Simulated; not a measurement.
# Calculated records

```
! title: LuAs (Fm-3m): phonons and vibrational spectra
! method: DFT PBEsol, scalar-relativistic, plane waves, PAW; PAW set soft_1
! program: unnamed code
! settings of one run: cutoff 420 eV, 12×12×12 k-mesh, 4×4×4 q-mesh, Methfessel-Paxton occupations, smearing width 0.2 eV, PAW set soft 1
! cost: 4 runs, 11 min in all on 4 threads of Arm Neoverse V1, shared host (the runs of this entry)
! notes: With no gap, or one that is small against the smearing, the frequencies hang on the k mesh and the smearing, most of all near Kohn anomalies. Spin-orbit coupling is left out, which can matter for the heavy elements here. The PAW files were made for PBE and serve the other functionals too. These are harmonic frequencies at zero temperature: anharmonic shifts, linewidths and thermal expansion are left out.
! space group after relaxation (within 0.01 Å): Fm-3m
! volume per atom: 22.1 Å³
! electronic character: no gap on this mesh
! highest optical mode at the zone centre (no LO-TO term): 176 cm⁻¹
! lowest optical zone-centre mode: 176 cm⁻¹
! lowest mode on the q mesh (acoustic modes at Γ apart): 52.5 cm⁻¹
! highest frequency on the path or at a solved wavevector: 209 cm⁻¹
! zero-point energy per atom: 25.8 meV
! heat capacity at 300 K: 23.9 J/(mol atoms K)
! vibrational entropy at 300 K: 37.6 J/(mol atoms K)
! Debye temperature (second moment): 274 K
! imaginary modes on the 4×4×4 q mesh: none
CELL_PARAMETERS angstrom
0.00000 2.80471 2.80471
2.80471 0.00000 2.80471
2.80471 2.80471 0.00000
ATOMIC_POSITIONS crystal
Lu 0.50000 0.50000 0.50000
As 0.00000 0.00000 0.00000
```

[Logs are printed without paths, hosts, clocks, repeated set-up lines and the standing remarks that a program may print on its own settings, such as how far it seeks lower states.]

[Hosts, paths, dates, database ids (printed as entryN), source tags and the programs' standing remarks are cut or masked in the printed files.]
